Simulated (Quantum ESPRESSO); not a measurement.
## Near-edge structure at the C K edge of Dy3AlC (Pm-3m)

What does one-electron theory with a core hole give for the C K edge of Dy3AlC (Pm-3m)?

Main program and level: Quantum ESPRESSO 7.5; X-ray absorption near-edge structure, plane-wave PAW LDA, one-electron final states by a Lanczos continued fraction, without spin-orbit coupling.

Report form: the programs' logs are mostly left out.

**1. Starting point**

Symmetry: Pm-3m, No. 221, cubic system. Conventional cell: a = 4.870 Å, b = 4.870 Å, c = 4.870 Å, α = 90.00°, β = 90.00°, γ = 90.00°. Dy has 2 C at 2.44 Å and 4 Al at 3.44 Å and 8 Dy at 3.44 Å nearest. Nearest to Al lie 12 Dy at 3.44 Å. Nearest to C lie 6 Dy at 2.44 Å. Farther neighbours are not listed.

Coordinates:

```cif
data_structure
_symmetry_space_group_name_H-M 'Pm-3m'
_symmetry_Int_Tables_number 221
_cell_length_a 4.8703
_cell_length_b 4.8703
_cell_length_c 4.8703
_cell_angle_alpha 90.000
_cell_angle_beta 90.000
_cell_angle_gamma 90.000
_cell_volume 115.52
loop_
_atom_site_label
_atom_site_type_symbol
_atom_site_symmetry_multiplicity
_atom_site_Wyckoff_symbol
_atom_site_fract_x
_atom_site_fract_y
_atom_site_fract_z
_atom_site_occupancy
Dy1 Dy 3 c 0.50000 0.50000 0.00000 1
Al1 Al 1 a 0.00000 0.00000 0.00000 1
C1 C 1 b 0.50000 0.50000 0.50000 1
```

**2. Ground state of the crystal**

A plain self-consistent run shows whether there is a gap, which decides the set-up of the core-hole run.

Contents of scf.in:

```
&control
   calculation='scf', prefix='x', pseudo_dir='../pp', outdir='tmp', tprnfor=.true.
/
&system
   ibrav=0, nat=5, ntyp=3, nbnd=24
   ecutwfc=43, ecutrho=400
   occupations='smearing', smearing='mv', degauss=0.015
/
&electrons
   conv_thr=5.0e-08, electron_maxstep=120
   mixing_beta=0.5
/
ATOMIC_SPECIES
Dy 1.0 Dy.lda-spdn-kjpaw.UPF
Al 1.0 Al.lda-nl-kjpaw.UPF
C3 1.0 C.lda-n-kjpaw.UPF
CELL_PARAMETERS angstrom
  4.87033250 0.00000000 0.00000000
  0.00000000 4.87033250 0.00000000
  0.00000000 0.00000000 4.87033250
ATOMIC_POSITIONS crystal
Dy   0.50000000 0.50000000 0.00000000
Dy   0.50000000 0.00000000 0.50000000
Dy   0.00000000 0.50000000 0.50000000
Al   0.00000000 0.00000000 0.00000000
C3   0.50000000 0.50000000 0.50000000
K_POINTS automatic
6 6 6 0 0 0
```

Contents of Dy.lda-spdn-kjpaw.ld1.in:

```
&input
   title='Dy', zed=66., rel=1, iswitch=3, dft='PZ',
   config='[Xe] 4f9.0 5d1.0 6s1.5 6p0.5'
/
&inputp
   file_pseudopw='Dy.lda-spdn-kjpaw.UPF', author='',
   lpaw=.true.,
   pseudotype=3,
   lloc=-1,
   rcloc=2.0,
   which_augfun='PSQ',
   rmatch_augfun_nc=.true.,
   nlcc=.true.,
   new_core_ps=.true.,
   rcore=1.1,
   tm=.true.,
   lgipaw_reconstruction=.true., use_paw_as_gipaw=.true.
/
6
5S  1  0  2.00  0.00  1.20  1.70  0.0
6S  2  0  1.50  0.00  1.20  1.70  0.0
5P  2  1  6.00  0.00  1.20  1.70  0.0
6P  3  1  0.50  0.00  1.20  1.70  0.0
5D  3  2  1.00  0.00  1.20  2.00  0.0
5D  3  2  0.00  2.00  1.20  2.00  0.0
```

Contents of Al.lda-nl-kjpaw.ld1.in:

```
&input
   title='Al', zed=13., rel=1, iswitch=3, dft='PZ',
   config='[Ne] 3s2 3p1 3d-1'
/
&inputp
   file_pseudopw='Al.lda-nl-kjpaw.UPF', author='',
   lpaw=.true.,
   pseudotype=3,
   lloc=2,
   which_augfun='PSQ',
   rmatch_augfun_nc=.true.,
   nlcc=.true.,
   new_core_ps=.true.,
   rcore=1.8,
   tm=.true.,
   lgipaw_reconstruction=.true., use_paw_as_gipaw=.true.
/
5
3S  1  0  2.00  0.00  1.50  1.90  0.0
3S  1  0  0.00  6.00  1.50  1.90  0.0
3P  2  1  1.00  0.00  1.50  1.90  0.0
3P  2  1  0.00  3.50  1.50  1.90  0.0
3D  3  2  0.00  1.00  1.90  1.90  0.0
```

Contents of C.lda-n-kjpaw.ld1.in:

```
&input
   title='C', zed=6., rel=1, iswitch=3, dft='PZ',
   config='[He] 2s2 2p2'
/
&inputp
   file_pseudopw='C.lda-n-kjpaw.UPF', author='',
   lpaw=.true.,
   pseudotype=3,
   lloc=-1,
   rcloc=0.9,
   which_augfun='PSQ',
   rmatch_augfun_nc=.true.,
   nlcc=.true.,
   new_core_ps=.true.,
   rcore=0.7,
   tm=.true.,
   lgipaw_reconstruction=.true., use_paw_as_gipaw=.true.
/
4
2S  1  0  2.00  0.00  1.00  1.20  0.0
2S  1  0  0.00  3.00  1.00  1.20  0.0
2P  2  1  2.00  0.00  0.90  1.40  0.0
2P  2  1  0.00  0.05  0.90  1.40  0.0
```

Command:

```
OMP_NUM_THREADS=1 mpirun --oversubscribe --bind-to none -np 4 pw.x -nk 4 -in scf.in > scf.out
```

The job ended after 14 s (4 MPI ranks of Intel Xeon Platinum 8375C at 2.90GHz (Ice Lake), shared host; peak memory 0.19 GiB; 55 s of CPU time).

Absorbing atoms carry a label of their own (element plus a letter or digit), as the spectrum program needs them as separate species.

The mesh shows no gap, so the system is treated as a metal and the core electron is put at the Fermi level (neutral cell).

**3. Spectrum without a core hole, C atom 5**

This cheap baseline ignores the attraction of the hole: it shows the absorber's empty states as they are in the ground state.

The absorber has 6 Dy at 2.44 Å (octahedral, site symmetry m-3m).

Contents of xspectra.in:

```
&input_xspectra
   calculation='xanes_dipole', edge='K'
   prefix='x', outdir='tmp', xiabs=3, xe0=9.2058
   xonly_plot=.false., x_save_file='xanes.sav'
   xniter=3000, xcheck_conv=20, xerror=0.005
   xcoordcrys=.false., xepsilon(1)=1, xepsilon(2)=0, xepsilon(3)=0
/
&plot
   xnepoint=413, xemin=-10, xemax=45, terminator=.true., cut_occ_states=.true.
   xgamma=0.4
/
&pseudos
   filecore='../C.wfc'
/
&cut_occ
   cut_desmooth=0.1, cut_stepl=0.05, cut_stepu=0.05, cut_ierror=1e-5
/
6 6 6 0 0 0
```

Command:

```
OMP_NUM_THREADS=1 mpirun --oversubscribe --bind-to none -np 4 xspectra.x -nk 4 -in xspectra.in > xspectra.out
```

Wall time 38 s (4 MPI ranks); peak memory 0.16 GiB; 2.5 min of CPU time.

The C K spectrum, C atom 5, no core hole (energy from the energy zero of the input (xe0, at the border of filled and empty states); intensity scaled to a mean of 1 over the first 20 eV; the points at xe0, where the cut of filled states can leave a spike, are interpolated):

```csv
E (eV),intensity
-2.0,0.05
-1.0,0.08
0.0,0.24
1.0,0.47
2.0,1.26
3.0,0.81
4.0,0.69
5.0,1.22
6.0,0.89
7.0,1.25
8.0,1.11
9.0,1.03
10.0,1.42
11.0,2.12
12.0,1.88
13.0,1.31
14.0,0.91
15.0,0.78
16.0,0.69
17.0,0.57
18.0,0.52
19.0,0.50
20.0,0.68
21.0,0.54
22.0,0.56
23.0,0.53
24.0,0.74
25.0,1.40
26.0,1.07
27.0,1.20
28.0,1.37
29.0,0.98
30.0,0.78
31.0,0.84
32.0,0.50
```

Main maxima below 24 eV (height): 2.1 eV (1.35), 4.8 eV (1.36), 7.4 eV (1.48), 10.7 eV (2.46), 11.6 eV (1.99) and 19.6 eV (0.78). A K edge sees empty p states on the absorber.

**4. Another broadening**

The final state's lifetime shortens with energy, so measured features broaden above the edge; the saved Lanczos coefficients are redrawn with a width that grows.

Contents of xspectra_plot.in:

```
&input_xspectra
   calculation='xanes_dipole', edge='K'
   prefix='x', outdir='tmp', xiabs=3, xe0=9.2058
   xonly_plot=.true., x_save_file='xanes.sav'
   xniter=3000, xcheck_conv=20, xerror=0.005
   xcoordcrys=.false., xepsilon(1)=1, xepsilon(2)=0, xepsilon(3)=0
/
&plot
   xnepoint=413, xemin=-10, xemax=45, terminator=.true., cut_occ_states=.true.
   gamma_mode='variable', gamma_energy(1)=4, gamma_energy(2)=25, gamma_value(1)=0.3, gamma_value(2)=2.5
/
&pseudos
   filecore='../C.wfc'
/
&cut_occ
   cut_desmooth=0.1, cut_stepl=0.05, cut_stepu=0.05, cut_ierror=1e-5
/
6 6 6 0 0 0
```

Command:

```
OMP_NUM_THREADS=1 xspectra.x -in xspectra_plot.in > xspectra_plot.out
```

Wall time 2.7 s (1 MPI rank); peak memory 0.05 GiB.

With a Lorentzian half width 0.3 eV up to 4 eV, rising linearly to 2.5 eV at 25 eV, the maxima are 2.1 eV (1.58), 4.8 eV (1.42), 7.4 eV (1.30) and 10.8 eV (1.77).

**5. Reference energy of the supercell**

The photon energy needs a difference of total energies, so the cell and mesh of the coming hole run are first run without a hole.

Contents of scf.in:

```
&control
   calculation='scf', prefix='x', pseudo_dir='../pp', outdir='tmp', tprnfor=.true.
/
&system
   ibrav=0, nat=10, ntyp=3, nbnd=49
   ecutwfc=43, ecutrho=400
   occupations='smearing', smearing='mv', degauss=0.015
/
&electrons
   conv_thr=1.0e-07, electron_maxstep=120
   mixing_beta=0.5
/
ATOMIC_SPECIES
Dy 1.0 Dy.lda-spdn-kjpaw.UPF
Al 1.0 Al.lda-nl-kjpaw.UPF
C 1.0 C.lda-n-kjpaw.UPF
CELL_PARAMETERS angstrom
  4.87033250 0.00000000 4.87033250
  0.00000000 4.87033250 4.87033250
  0.00000000 -4.87033250 4.87033250
ATOMIC_POSITIONS crystal
Dy   0.50000000 0.00000000 0.50000000
Dy   0.50000000 0.50000000 0.00000000
Dy   0.50000000 0.00000000 0.00000000
Dy   0.50000000 0.50000000 0.50000000
Dy   0.00000000 0.50000000 0.00000000
Dy   0.00000000 0.00000000 0.50000000
Al   0.00000000 0.00000000 0.00000000
Al   0.00000000 0.50000000 0.50000000
C    0.50000000 0.25000000 0.75000000
C    0.50000000 0.75000000 0.25000000
K_POINTS automatic
5 5 5 0 0 0
```

Command:

```
OMP_NUM_THREADS=1 mpirun --oversubscribe --bind-to none -np 4 pw.x -nk 4 -in scf.in > scf.out
```

It took 35 s on 4 MPI ranks; peak memory 0.36 GiB; 2.3 min of CPU time.

Reference energy: -1998837.414 eV with the cores included.

**6. The atom with a core hole**

The final state has one core electron fewer, so a PAW data set is made for an atom with that hole.

Contents of C.lda-n-kjpaw-1sch.ld1.in:

```
&input
   title='C', zed=6., rel=1, iswitch=3, dft='PZ',
   config='1s1 2s2 2p3'
/
&inputp
   file_pseudopw='C.lda-n-kjpaw-1sch.UPF', author='',
   lpaw=.true.,
   pseudotype=3,
   lloc=-1,
   rcloc=0.9,
   which_augfun='PSQ',
   rmatch_augfun_nc=.true.,
   nlcc=.true.,
   new_core_ps=.true.,
   rcore=0.7,
   tm=.true.,
   zval=5,
   lgipaw_reconstruction=.true., use_paw_as_gipaw=.true.
/
4
2S  1  0  2.00  0.00  1.00  1.20  0.0
2S  1  0  0.00  3.00  1.00  1.20  0.0
2P  2  1  3.00  0.00  0.90  1.40  0.0
2P  2  1  0.00  0.05  0.90  1.40  0.0
```

Command:

```
ld1.x < C.lda-n-kjpaw-1sch.ld1.in > C.lda-n-kjpaw-1sch.ld1.out
```

Elapsed: 0.77 s, on 1 MPI rank; peak memory 0.12 GiB.

Removing the core electron and adding it to the valence shell costs the free atom 287.2 eV.

**7. Supercell with XCH, C atom 5**

The holes are 6.9 Å apart. The excited electron is kept in the cell, where it fills the lowest empty states and screens the hole.

Edit scf.in of step 5 so:

```diff
@@ -4,3 +4,3 @@
 &system
-   ibrav=0, nat=10, ntyp=3, nbnd=49
+   ibrav=0, nat=10, ntyp=4, nbnd=50
    ecutwfc=43, ecutrho=400
@@ -15,2 +15,3 @@
 Al 1.0 Al.lda-nl-kjpaw.UPF
+C0 1.0 C.lda-n-kjpaw-1sch.UPF
 C 1.0 C.lda-n-kjpaw.UPF
@@ -29,3 +30,3 @@
 Al   0.00000000 0.50000000 0.50000000
-C    0.50000000 0.25000000 0.75000000
+C0   0.50000000 0.25000000 0.75000000
 C    0.50000000 0.75000000 0.25000000
```

Command:

```
OMP_NUM_THREADS=1 mpirun --oversubscribe --bind-to none -np 4 pw.x -nk 4 -in scf.in > scf.out
```

The job ended after 36 s (4 MPI ranks; peak memory 0.37 GiB; 2.4 min of CPU time).

Energy with the hole: -1998553.097 eV, cores included.

**8. Spectrum with XCH, C atom 5**

The Lanczos recursion gives the spectrum without computing empty bands; each polarisation needs a run of its own on the full k mesh. xe0 is set between filled and empty states, and states below it are cut, here at the Fermi level, which holds the excited electron. The file of filecore holds the core orbital, taken from the hole-free data set.

Edit xspectra.in of step 3 so:

```diff
@@ -2,3 +2,3 @@
    calculation='xanes_dipole', edge='K'
-   prefix='x', outdir='tmp', xiabs=3, xe0=9.2058
+   prefix='x', outdir='tmp', xiabs=3, xe0=9.5927
    xonly_plot=.false., x_save_file='xanes.sav'
```

Command:

```
OMP_NUM_THREADS=1 mpirun --oversubscribe --bind-to none -np 4 xspectra.x -nk 4 -in xspectra.in > xspectra.out
```

Run time: 3 min. Hardware: 4 MPI ranks; peak memory 0.3 GiB.

The C K spectrum, C atom 5, excited-electron core hole (neutral cell) (energy from the energy zero of the input (xe0, at the border of filled and empty states); intensity scaled to a mean of 1 over the first 20 eV; the points at xe0, where the cut of filled states can leave a spike, are interpolated):

```
E (eV)  intensity
  -2.0       0.06
  -1.5       0.07
  -1.0       0.10
  -0.5       0.15
   0.0       0.30
   0.5       0.50
   1.0       0.91
   1.5       1.36
   2.0       1.09
   2.5       0.79
   3.0       0.85
   3.5       1.18
   4.0       1.46
   4.5       1.00
   5.0       1.01
   5.5       1.24
   6.0       1.62
   6.5       1.92
   7.0       1.17
   7.5       0.96
   8.0       1.22
   8.5       1.55
   9.0       1.69
   9.5       1.82
  10.0       2.12
  10.5       1.99
  11.0       1.63
  11.5       1.16
  12.0       0.84
  12.5       0.76
  13.0       0.68
  13.5       0.59
  14.0       0.57
  14.5       0.55
  15.0       0.53
  15.5       0.55
  16.0       0.51
  16.5       0.45
  17.0       0.52
  17.5       0.54
  18.0       0.47
  18.5       0.51
  19.0       0.63
  19.5       0.64
  20.0       0.57
  20.5       0.57
  21.0       0.54
  21.5       0.52
  22.0       0.53
  22.5       0.58
  23.0       0.71
  23.5       1.06
  24.0       1.32
  24.5       1.31
  25.0       0.99
  25.5       0.93
  26.0       1.05
  26.5       1.08
  27.0       1.10
  27.5       1.06
  28.0       0.80
  28.5       0.67
  29.0       0.67
  29.5       0.59
  30.0       0.56
  30.5       0.47
  31.0       0.37
  31.5       0.31
  32.0       0.28
```

Main maxima below 24 eV (height): 1.6 eV (1.39), 3.9 eV (1.47), 6.4 eV (2.01), 10.0 eV (2.13), 17.5 eV (0.54) and 19.2 eV (0.65). 

The total-energy difference is 284.32 eV. One term is added: -6.67 eV, since the hole is spin-paired here and a spin-polarised one costs that much less in the free atom (computed apart). The photon energy is then 277.65 eV. The functional leaves an error in such absolute values: in the free atom LDA prices this hole 2.9 eV below PBE (computed apart), and PBE is itself good to a few eV.

**9. Another broadening**

Edit xspectra_plot.in of step 4 so:

```diff
@@ -2,3 +2,3 @@
    calculation='xanes_dipole', edge='K'
-   prefix='x', outdir='tmp', xiabs=3, xe0=9.2058
+   prefix='x', outdir='tmp', xiabs=3, xe0=9.5927
    xonly_plot=.true., x_save_file='xanes.sav'
```

Command:

```
OMP_NUM_THREADS=1 xspectra.x -in xspectra_plot.in > xspectra_plot.out
```

The job ended after 3.1 s (1 MPI rank; peak memory 0.05 GiB).

With a Lorentzian half width 0.3 eV up to 4 eV, rising linearly to 2.5 eV at 25 eV, the maxima are 1.6 eV (1.58), 4.0 eV (1.63), 6.3 eV (1.77) and 9.9 eV (1.70).

**10. Another broadening**

The saved Lanczos coefficients are redrawn with another constant width, to see how the features depend on it.

Edit xspectra_plot.in of step 9 so:

```diff
@@ -9,3 +9,3 @@
    xnepoint=413, xemin=-10, xemax=45, terminator=.true., cut_occ_states=.true.
-   gamma_mode='variable', gamma_energy(1)=4, gamma_energy(2)=25, gamma_value(1)=0.3, gamma_value(2)=2.5
+   xgamma=0.25
 /
```

Wall time 3.1 s (1 MPI rank); peak memory 0.05 GiB.

With a Lorentzian half width 0.25 eV, the maxima are 1.6 eV (1.69), 4.0 eV (1.73), 6.4 eV (2.45), 10.0 eV (2.35), 15.8 eV (0.58) and 19.1 eV (0.68).

**11. Supercell with FCH, C atom 5**

The holes are 6.9 Å apart. The excited electron is left out and a uniform background balances the charge.

Changed against the first core-hole run: core hole to FCH.

Edit scf.in of step 7 so:

```diff
@@ -4,5 +4,6 @@
 &system
-   ibrav=0, nat=10, ntyp=4, nbnd=50
+   ibrav=0, nat=10, ntyp=4, nbnd=49
    ecutwfc=43, ecutrho=400
    occupations='smearing', smearing='mv', degauss=0.015
+   tot_charge=1
 /
```

Command:

```
OMP_NUM_THREADS=1 mpirun --oversubscribe --bind-to none -np 4 pw.x -nk 4 -in scf.in > scf.out
```

Run time: 36 s. Hardware: 4 MPI ranks; peak memory 0.37 GiB.

Energy with the hole: -1998562.475 eV, cores included.

**12. Spectrum with FCH, C atom 5**

Changed against the first core-hole run: core hole to FCH.

Edit xspectra.in of step 8 so:

```diff
@@ -2,3 +2,3 @@
    calculation='xanes_dipole', edge='K'
-   prefix='x', outdir='tmp', xiabs=3, xe0=9.5927
+   prefix='x', outdir='tmp', xiabs=3, xe0=9.2497
    xonly_plot=.false., x_save_file='xanes.sav'
```

Command:

```
OMP_NUM_THREADS=1 mpirun --oversubscribe --bind-to none -np 4 xspectra.x -nk 4 -in xspectra.in > xspectra.out
```

It took 2.9 min on 4 MPI ranks; peak memory 0.3 GiB; 12 min of CPU time.

[end of part 1 of 2]

[Logs are printed without paths, hosts, clocks, repeated set-up lines and the standing remarks that a program may print on its own settings, such as how far it seeks lower states.]

[Hosts, paths, dates, database ids (printed as entryN), source tags and the programs' standing remarks are cut or masked in the printed files.]

[Lists of maxima count a maximum above −3 eV only where it reaches 4 % of the highest in the window and stands out from its surroundings by 2 % of it (1.5 % where it reaches 55 %); shoulders and weaker maxima are passed over, and of the rest the first, up to two pre-edge ones and the few strongest are named.]
